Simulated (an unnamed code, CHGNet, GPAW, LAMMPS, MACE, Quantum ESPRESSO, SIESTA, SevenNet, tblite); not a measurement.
# Glassy 43SiO2-29B2O3-14K2O-14Al2O3 (mol %) (81 atoms) in GPAW

Aim: run glassy 43SiO2-29B2O3-14K2O-14Al2O3 (mol %) (81 atoms) in GPAW and see how near its forces come to a plane-wave reference.

Main program and level: GPAW 26.7.0; the method is named at each step.

## Step 1: The structure

The cell holds 81 atoms: 9 Si, 12 B, 6 K, 6 Al and 48 O. Cell: a = 10.280 Å, b = 10.280 Å, c = 10.280 Å, α = 90.0°, β = 90.0°, γ = 90.0°. 81 atoms (9 Si, 12 B, 6 K, 6 Al, 48 O) placed at random at 2.31 g/cm³, melted at 3000 K for 20 ps at fixed volume with the Buckingham and Coulomb pair potential of Guillot and Sator (Geochim. Cosmochim. Acta 71, 1249 (2007)) with the boron terms of Wang et al. (J. Non-Cryst. Solids 498, 294 (2018)). Quenched from 3000 K to 300 K at 10 K/ps and fixed volume, held 10 ps at zero pressure.

The yardstick, on the same geometry:

| Item | Value |
| --- | --- |
| method | Kohn-Sham DFT, PBE, SSSP efficiency 1.3.0 pseudopotentials, plane waves (Quantum ESPRESSO 7.5); sssp-pbe-1.3.0-efficiency, cutoffs 60/480 Ry, Γ point |
| r.m.s. force component | 1.094 eV/Å |
| longest force | 4.295 eV/Å |
| pressure | 0.623 GPa |
| gap (highest filled to lowest empty level) | 2.846 eV |
| time | 3.3 min on 4 MPI ranks of Arm Neoverse V1, shared host |
| CPU time | 13 min |

## Step 2: PBE, LCAO dzp, h 0.18 Å

Method: Kohn-Sham DFT, PBE, PAW, atomic orbitals (dzp).

The input, run.py:

```python
import numpy as np
from ase.io import read
from gpaw import GPAW, FermiDirac

atoms = read("structure.xyz")
atoms.calc = GPAW(
    mode="lcao",
    basis="dzp",
    h=0.18,
    xc="PBE",
    kpts={"size": (1, 1, 1), "gamma": True},
    occupations=FermiDirac(0.05),
    maxiter=200,
    symmetry={"point_group": False},
    txt="gpaw.txt",
)
energy = atoms.get_potential_energy(force_consistent=True)
forces = atoms.get_forces()
print(f"energy {energy:.6f} eV")
print("forces (eV/A)")
for i, (a, f) in enumerate(zip(atoms, forces)):
    print(f"{i:4d} {a.symbol:2s} {f[0]:10.5f} {f[1]:10.5f} {f[2]:10.5f}")
print(f"Fermi level {atoms.calc.get_fermi_level():.4f} eV")
for k in range(len(atoms.calc.get_ibz_k_points())):
    for s in range(atoms.calc.get_number_of_spins()):
        e = atoms.calc.get_eigenvalues(kpt=k, spin=s)
        n = np.searchsorted(e, atoms.calc.get_fermi_level())
        print(f"k {k} spin {s} levels about the Fermi level:", np.round(e[max(n - 6, 0):n], 4).tolist(), "|", np.round(e[n:n + 6], 4).tolist())
```

The input, structure.xyz:

```xyz
81
Lattice="10.27958 0.00000 0.00000 0.00000 10.27958 0.00000 0.00000 0.00000 10.27958" Properties=species:S:1:pos:R:3 pbc="T T T"
Si 8.88197 0.45066 7.38207
Si 8.62375 4.56557 3.87664
Si 5.33582 1.21176 5.56763
Si 4.89195 1.65974 8.51930
Si 10.19477 0.15861 10.18377
Si 7.24803 7.08685 0.04389
Si 2.84971 3.86122 9.22603
Si 5.69221 1.98427 1.18380
Si 6.40613 8.60236 2.58367
B 2.92547 6.71133 5.90952
B 3.81876 9.15880 5.96329
B 10.02259 7.56505 9.75419
B 3.96113 10.23322 1.94356
B 2.69058 2.48786 5.16199
B 7.31927 7.01386 4.55704
B 1.61698 2.04512 0.73016
B 8.01232 2.06044 5.02507
B 0.25668 9.11316 5.55128
B 9.99597 6.78535 6.64863
B 3.47768 9.57420 9.48816
B 6.78432 4.56393 1.49445
K 0.56383 7.07893 2.54378
K 3.51706 6.73271 1.91673
K 7.51006 4.13537 8.02774
K 3.69530 4.34970 2.88137
K 5.21072 4.99392 5.85247
K 9.37210 3.95805 9.90715
Al 7.46616 7.94838 7.49978
Al 1.82791 0.18863 4.13373
Al 2.38599 6.75985 8.74093
Al 1.37633 4.69314 6.71133
Al 8.31032 0.58594 2.60289
Al 0.26223 2.43194 3.44448
O 5.02281 9.41599 2.54605
O 8.89728 7.09260 0.07751
O 3.99732 3.02014 8.44868
O 7.77928 4.38517 2.47594
O 5.79614 1.73889 9.86079
O 0.83542 6.72377 9.53195
O 7.12354 7.34630 5.89853
O 5.79676 3.59765 1.35999
O 3.96052 1.90707 4.99022
O 4.39627 1.35505 1.80427
O 3.23149 5.35607 9.55723
O 1.62993 1.93780 4.46031
O 9.32471 0.33563 1.21566
O 7.72778 9.62343 7.59990
O 9.35987 0.95857 8.90890
O 2.54502 3.66549 5.85535
O 10.14728 4.12663 3.61389
O 6.37365 7.20691 3.53381
O 7.92545 3.53988 4.88845
O 3.85988 7.77167 6.08695
O 0.88178 2.29882 1.85865
O 8.49453 1.73776 6.34713
O 2.60947 9.70135 5.53802
[... 21 atom lines left out ...]
O 3.90655 0.36842 8.67597
O 5.61923 1.77796 7.09055
O 6.73292 8.20074 1.08234
O 0.31342 7.74751 5.80837
```

Command:

```sh
> OMP_NUM_THREADS=1 python run.py > output.txt
```

The log of the run:

```text
energy -560.132585 eV
forces (eV/A)
   0 Si    0.11777   -0.44955   -0.85693
   1 Si   -0.64078    0.14755    0.08419
   2 Si   -0.51084   -1.41311    0.85468
   3 Si   -2.16197   -1.55817    1.43424
   4 Si   -1.84539    0.50425   -1.51682
   5 Si    0.43967    1.78787   -1.10511
   6 Si   -1.23424   -1.41714   -1.44694
   7 Si    2.60844   -2.37428    0.34160
   8 Si   -0.97871    1.35948    2.00686
   9 B     0.74657    2.38313   -3.43670
  10 B    -2.22955    0.19860   -2.47860
  11 B     2.24237    1.06588   -1.84374
  12 B    -1.11580   -0.35411   -0.67166
  13 B     1.48857    1.28425    1.46843
  14 B    -0.00653   -0.40777    1.93612
  15 B     0.26182    0.44878   -0.25198
  16 B    -0.49691    0.39900    0.04825
  17 B    -1.36348    0.47251    1.58894
  18 B    -1.28053    2.24181    0.02475
  19 B     0.86881   -0.80919    1.41648
  20 B     1.73525   -0.76995    1.26086
  21 K    -0.86379    0.56006    0.79116
  22 K     0.57378    2.87457   -1.04594
  23 K    -0.84526   -0.10671   -1.50036
[...]
73 O     0.07801   -0.32840   -0.69153
  74 O     0.00159   -1.09186    0.33127
  75 O     1.73154   -0.42618   -0.45752
  76 O    -0.25249    0.23804    0.05277
  77 O    -0.43987   -0.62162   -0.99608
  78 O     1.52925    0.88384    0.02294
  79 O    -0.11236   -0.90067   -2.53619
  80 O     0.67433   -1.01894   -0.87704
Fermi level 4.0972 eV
k 0 spin 0 levels about the Fermi level: [2.2102, 2.3339, 2.4554, 2.4943, 2.7166, 2.8232] | [5.5293, 6.5743, 6.852, 7.4082, 7.4644, 7.6941]
```

gpaw.txt:

```text
Input parameters:
  mode=LCAO(),
  basis={'default': 'dzp'},
  h=0.18,
  kpts=MonkhorstPack(size=(1, 1, 1), gamma=True),
  maxiter=200,
  occupations=Occupations(name='fermi-dirac', width=0.05, fixmagmom=False),
  symmetry=Symmetry(point_group=False),
  xc=XC(name='PBE')
Unit cell  # Å
| periodic |         x |         y |         z |   lengths |    angles |
|----------|-----------|-----------|-----------|-----------|-----------|
|      yes | 10.279580 |  0.000000 |  0.000000 | 10.279580 | 90.000000 |
|      yes |  0.000000 | 10.279580 |  0.000000 | 10.279580 | 90.000000 |
|      yes |  0.000000 |  0.000000 | 10.279580 | 10.279580 | 90.000000 |
Number of symmetries: 1
Symmetry operations  # r_c * U_cc + t_c -> r_c
|   | kind |            matrix            |
|---|------|------------------------------|
| 0 |  E   |  1, 0, 0,  0, 1, 0,  0, 0, 1 |
BZ-sampling:
  Number of BZ points: 1
  Number of IBZ points: 1
  Monkhorst-Pack size: [1, 1, 1]
  Monkhorst-Pack shift: [0, 0, 0]
[... lines left out ...]
eigensolver:
density mixing:
  MSR1-Mixer
occupation numbers:
  Fermi-Dirac:
    width: 0.0500  # eV
FastPoissonSolver using
    Stencil: 6*3+1=19 point O(h^6) finite-difference Laplacian
xc functional:
  name: PBE with 2 nearest neighbor stencil
interpolation: tri-quintic # 5. degree polynomial
convergence criteria:
- Maximum [total energy] change in last 3 cyles: 0.0005 eV / valence electron
- Maximum integral of absolute [dens]ity change: 0.0001 electrons / valence electron
- Maximum integral of absolute [eigenst]ate change: 4e-08 eV^2 / valence electron
maximum number of iterations: 200
SCF iterations
|iter     |      energy | eigst |  dens |
|---------|-------------|-------|-------|
|iter:   1| -602.488639 |      c|       |
|iter:   2| -591.753999 |      c| -0.84 |
|iter:   3| -559.766361 |      c| -0.89 |
|iter:   4| -560.015260 |      c| -1.48 |
|iter:   5| -560.159602 |      c| -1.79 |
|iter:   6| -560.133439c|      c| -2.49 |
|iter:   7| -560.132740c|      c| -3.12 |
|iter:   8| -560.132597c|      c| -3.52 |
|iter:   9| -560.132586c|      c| -3.95 |
|iter:  10| -560.132585c|      c| -4.42c|
Converged in 10 steps
Energy contributions relative to reference atoms: (reference = -314885.942413)
Energy contributions:
  Kinetic:         591.957005
  Coulomb:        -537.045633
  Zero:             10.318491
  External:          0.000000
  Xc:             -625.362448
  Entropy:          -0.000000
  Spinorbit:         0.000000
  ----------------------------
  Free energy:    -560.132585
  Extrapolated:   -560.132585
dipole moment: (22.515617, 1.686770, 16.229735)  # |e|*Ang
Fermi level: 4.097
Eigenvalues  # (at kpt = [0.000, 0.000, 0.000])
| band index |      eig [eV] | occ [0-2] |
|------------|---------------|-----------|
|          0 |       -29.047 |     2.000 |
|        ... |               |           |
|        208 |         1.999 |     2.000 |
|        209 |         2.122 |     2.000 |
[...]
|        223 |         7.870 |     0.000 |
|        ... |               |           |
|        263 |        11.307 |     0.000 |
Gap: 2.706 eV
Transition (v -> c):
  (s=0, k=0, n=215, [0.00, 0.00, 0.00]) -> (s=0, k=0, n=216, [0.00, 0.00, 0.00])
No difference between direct/indirect transitions
```

Hardware: 1 thread of Arm Neoverse V1, shared host.

Banners, paths, timers and routine set-up lines are dropped from the logs unmarked, and long logs keep their key lines alone; longer cuts are marked.

Against the reference:

```
r.m.s. force component                           : 1.217 eV/Å
r.m.s. difference of force components            : 268.5 meV/Å
longest difference of force vectors              : 879.4 meV/Å
force difference over r.m.s. force               : 24.55 %
slope of forces against the reference's          : 1.089
correlation of force components                  : 0.9786
gap (highest filled to lowest empty level) : 2.706 eV
gap difference                                   : -0.1395 eV
```

Length of the force difference by element (eV/Å):

| element | atoms | mean | most |
| --- | --- | --- | --- |
| Al | 6 | 0.22 | 0.28 |
| B | 12 | 0.20 | 0.30 |
| K | 6 | 0.30 | 0.52 |
| O | 48 | 0.53 | 0.88 |
| Si | 9 | 0.25 | 0.38 |

Levels nearest the highest filled one (eV from it): -0.61, -0.49, -0.37, -0.33, -0.11, 0.00, 2.71, 3.75, 4.03, 4.58, 4.64, 4.87.

A closer look about Al29, which bears the longest force: 9 atoms, nearest first, numbered in the order of the input, with positions taken from that point.

| atom | x | y | z | distance (Å) | bonds | Fx | Fy | Fz (eV/Å) |
| --- | --- | --- | --- | --- | --- | --- | --- | --- |
| Al29 | 0.00 | 0.00 | 0.00 | 0.00 | 4 | 3.94 | -1.92 | 0.10 |
| O73 | -1.43 | -0.85 | 0.14 | 1.67 | 3 | -2.18 | -1.23 | -0.80 |
| O74 | 0.90 | -0.27 | -1.42 | 1.71 | 2 | 0.08 | -0.33 | -0.69 |
| O56 | 0.78 | -0.77 | 1.40 | 1.78 | 2 | 0.05 | 0.06 | 1.16 |
| O45 | -0.20 | 1.75 | 0.33 | 1.79 | 3 | -0.51 | 0.22 | 0.23 |
| B18 | -1.57 | -1.36 | 1.42 | 2.51 | 3 | -1.36 | 0.47 | 1.59 |
| B14 | 0.86 | 2.30 | 1.03 | 2.66 | 3 | 1.49 | 1.28 | 1.47 |
| Al33 | -1.57 | 2.24 | -0.69 | 2.82 | 4 | -1.21 | 0.81 | -0.01 |
| O42 | 2.13 | 1.72 | 0.86 | 2.87 | 4 | -1.20 | 1.51 | -0.88 |

Atoms are counted from 1 here, from 0 in the log.

Forces lie 25 % from the reference's.

## Step 3: PBE, grid h 0.2 Å

Method: Kohn-Sham DFT, PBE, PAW, finite differences on a real-space grid.

run.py, as its differences from that of step 2:

```diff
@@ -3,2 +3,3 @@
 from gpaw import GPAW, FermiDirac
+from ase.parallel import parprint as print
 
@@ -6,5 +7,4 @@
 atoms.calc = GPAW(
-    mode="lcao",
-    basis="dzp",
-    h=0.18,
+    mode="fd",
+    h=0.2,
     xc="PBE",
@@ -14,2 +14,3 @@
     symmetry={"point_group": False},
+    nbands=258,
     txt="gpaw.txt",
```

structure.xyz is that of step 2.

Command:

```sh
> OMP_NUM_THREADS=1 mpirun -np 2 gpaw python run.py > output.txt
```

The log of the run:

```text
energy -610.852471 eV
forces (eV/A)
   0 Si    0.04432   -0.39714   -0.70559
   1 Si   -0.59025    0.09197   -0.01356
   2 Si   -0.37139   -1.27243    0.85355
   3 Si   -2.02608   -1.28055    1.33811
   4 Si   -1.98143    0.65051   -1.57463
   5 Si    0.37718    1.54992   -1.18380
[...]
78 O     1.09231    0.55430   -0.03820
  79 O     0.00410   -1.18808   -2.32542
  80 O     0.41810   -0.81679   -0.71958
Fermi level 3.8185 eV
k 0 spin 0 levels about the Fermi level: [1.9972, 2.1461, 2.248, 2.299, 2.5298, 2.6326] | [5.4934, 6.3692, 6.6942, 7.0846, 7.1988, 7.3506]
```

gpaw.txt:

```text
Input parameters:
  mode=FD(),
  h=0.2,
  kpts=MonkhorstPack(size=(1, 1, 1), gamma=True),
  maxiter=200,
  nbands=258,
  occupations=Occupations(name='fermi-dirac', width=0.05, fixmagmom=False),
[... lines left out ...]
  Converge bands: occupied
[... lines left out ...]
  Fermi-Dirac:
[... lines left out ...]
convergence criteria:
- Maximum [total energy] change in last 3 cyles: 0.0005 eV / valence electron
[... lines left out ...]
Converged in 18 steps
[... lines left out ...]
  Free energy:    -610.852471
[... lines left out ...]
Fermi level: 3.818
[... lines left out ...]
|        ... |               |           |
|        257 |        10.413 |     0.000 |
Gap: 2.861 eV
Transition (v -> c):
  (s=0, k=0, n=215, [0.00, 0.00, 0.00]) -> (s=0, k=0, n=216, [0.00, 0.00, 0.00])
No difference between direct/indirect transitions
```

Compared with the plane-wave run:

- r.m.s. force component: 1.132 eV/Å
- r.m.s. difference of force components: 98.08 meV/Å
- longest difference of force vectors: 333.4 meV/Å
- force difference over r.m.s. force: 8.968 %
- slope of forces against the reference's: 1.032
- correlation of force components: 0.9967
- gap (highest filled to lowest empty level): 2.861 eV
- gap difference: 0.0152 eV

Against the first run (25 %), the force difference from the reference is 9.0 % (18 SCF steps against 10).

The difference per atom is largest on O (0.20 eV/Å on average, against 0.078 on Si).

## Step 4: PBE, LCAO dzp, h 0.18 Å, other mixer settings

Method: Kohn-Sham DFT, PBE, PAW, atomic orbitals (dzp).

run.py, as its differences from that of step 3:

```diff
@@ -2,3 +2,3 @@
 from ase.io import read
-from gpaw import GPAW, FermiDirac
+from gpaw import GPAW, FermiDirac, Mixer
 from ase.parallel import parprint as print
@@ -7,4 +7,5 @@
 atoms.calc = GPAW(
-    mode="fd",
-    h=0.2,
+    mode="lcao",
+    basis="dzp",
+    h=0.18,
     xc="PBE",
@@ -12,5 +13,5 @@
     occupations=FermiDirac(0.05),
+    mixer=Mixer(0.1, 5, 50),
     maxiter=200,
     symmetry={"point_group": False},
-    nbands=258,
     txt="gpaw.txt",
```

structure.xyz is that of step 3.

The log of the run:

```text
energy -560.132588 eV
forces (eV/A)
   0 Si    0.11828   -0.44941   -0.85695
   1 Si   -0.64073    0.14811    0.08302
   2 Si   -0.51131   -1.41199    0.85556
   3 Si   -2.16101   -1.55549    1.43401
   4 Si   -1.84495    0.50408   -1.51623
   5 Si    0.43921    1.78617   -1.10428
   6 Si   -1.23376   -1.41721   -1.44732
   7 Si    2.60951   -2.37325    0.34216
   8 Si   -0.97881    1.35732    2.00772
   9 B     0.74610    2.38409   -3.43755
  10 B    -2.23329    0.19994   -2.47783
  11 B     2.24516    1.06383   -1.84162
  12 B    -1.11936   -0.35330   -0.67183
  13 B     1.48842    1.28762    1.46838
  14 B    -0.00722   -0.40976    1.93715
  15 B     0.26060    0.45154   -0.25158
  16 B    -0.49816    0.39941    0.04876
  17 B    -1.36466    0.47343    1.58921
  18 B    -1.27937    2.24212    0.02618
  19 B     0.86887   -0.80882    1.41536
  20 B     1.73505   -0.76903    1.26016
  21 K    -0.86505    0.55986    0.79337
  22 K     0.57484    2.87470   -1.04525
  23 K    -0.84547   -0.10708   -1.50132
[...]
73 O     0.08048   -0.32796   -0.69301
  74 O     0.00641   -1.08781    0.33483
  75 O     1.73413   -0.42970   -0.45642
  76 O    -0.25147    0.23756    0.05272
  77 O    -0.44211   -0.62499   -0.99688
  78 O     1.52852    0.88535    0.02518
  79 O    -0.11375   -0.89902   -2.53677
  80 O     0.67724   -1.01881   -0.87220
Fermi level 4.1045 eV
k 0 spin 0 levels about the Fermi level: [2.2105, 2.3342, 2.4557, 2.4946, 2.7169, 2.8236] | [5.5293, 6.5742, 6.852, 7.4081, 7.4642, 7.694]
```

gpaw.txt:

```text
Input parameters:
  mode=LCAO(),
  basis={'default': 'dzp'},
  h=0.18,
  kpts=MonkhorstPack(size=(1, 1, 1), gamma=True),
  maxiter=200,
  mixer=Pulay(name='pulay', nmaxold=5, beta=0.1, weight=50, sigma=0.015, g_ss=None),
  occupations=Occupations(name='fermi-dirac', width=0.05, fixmagmom=False),
  symmetry=Symmetry(point_group=False),
  xc=XC(name='PBE')
Unit cell  # Å
[... lines left out ...]
  Fermi-Dirac:
[... lines left out ...]
convergence criteria:
- Maximum [total energy] change in last 3 cyles: 0.0005 eV / valence electron
[... lines left out ...]
Converged in 13 steps
[... lines left out ...]
  Kinetic:         592.359253
  Coulomb:        -537.396633
  Zero:             10.295419
  External:          0.000000
  Xc:             -625.390627
  Entropy:          -0.000000
  Spinorbit:         0.000000
  ----------------------------
  Free energy:    -560.132588
  Extrapolated:   -560.132588
dipole moment: (22.516253, 1.685995, 16.228195)  # |e|*Ang
Fermi level: 4.104
Eigenvalues  # (at kpt = [0.000, 0.000, 0.000])
| band index |      eig [eV] | occ [0-2] |
|------------|---------------|-----------|
|          0 |       -29.046 |     2.000 |
|        ... |               |           |
|        208 |         2.000 |     2.000 |
|        209 |         2.122 |     2.000 |
[...]
|        223 |         7.870 |     0.000 |
|        ... |               |           |
|        263 |        11.307 |     0.000 |
Gap: 2.706 eV
Transition (v -> c):
  (s=0, k=0, n=215, [0.00, 0.00, 0.00]) -> (s=0, k=0, n=216, [0.00, 0.00, 0.00])
No difference between direct/indirect transitions
```

Against the reference:

```
r.m.s. force component                           : 1.217 eV/Å
r.m.s. difference of force components            : 269.2 meV/Å
longest difference of force vectors              : 883.9 meV/Å
force difference over r.m.s. force               : 24.61 %
slope of forces against the reference's          : 1.089
correlation of force components                  : 0.9785
gap (highest filled to lowest empty level) : 2.706 eV
gap difference                                   : -0.1399 eV
energy less the same-level run's                 : 0 meV/atom
r.m.s. force difference from the same-level run  : 2.081 meV/Å
```

Against the first run (25 %), the force difference from the reference is 25 %: another solver or mixer reaches the same state.

(Part 1 of 2 ends here.)

[Also dropped from logs without a mark: logging warnings of Python, and SIESTA's first energy breakdown and zero terms.]

[Logs are printed without paths, hosts, clocks, repeated set-up lines and the standing remarks that a program may print on its own settings, such as how far it seeks lower states.]

[Hosts, paths, dates, database ids (printed as entryN), source tags and the programs' standing remarks are cut or masked in the printed files.]
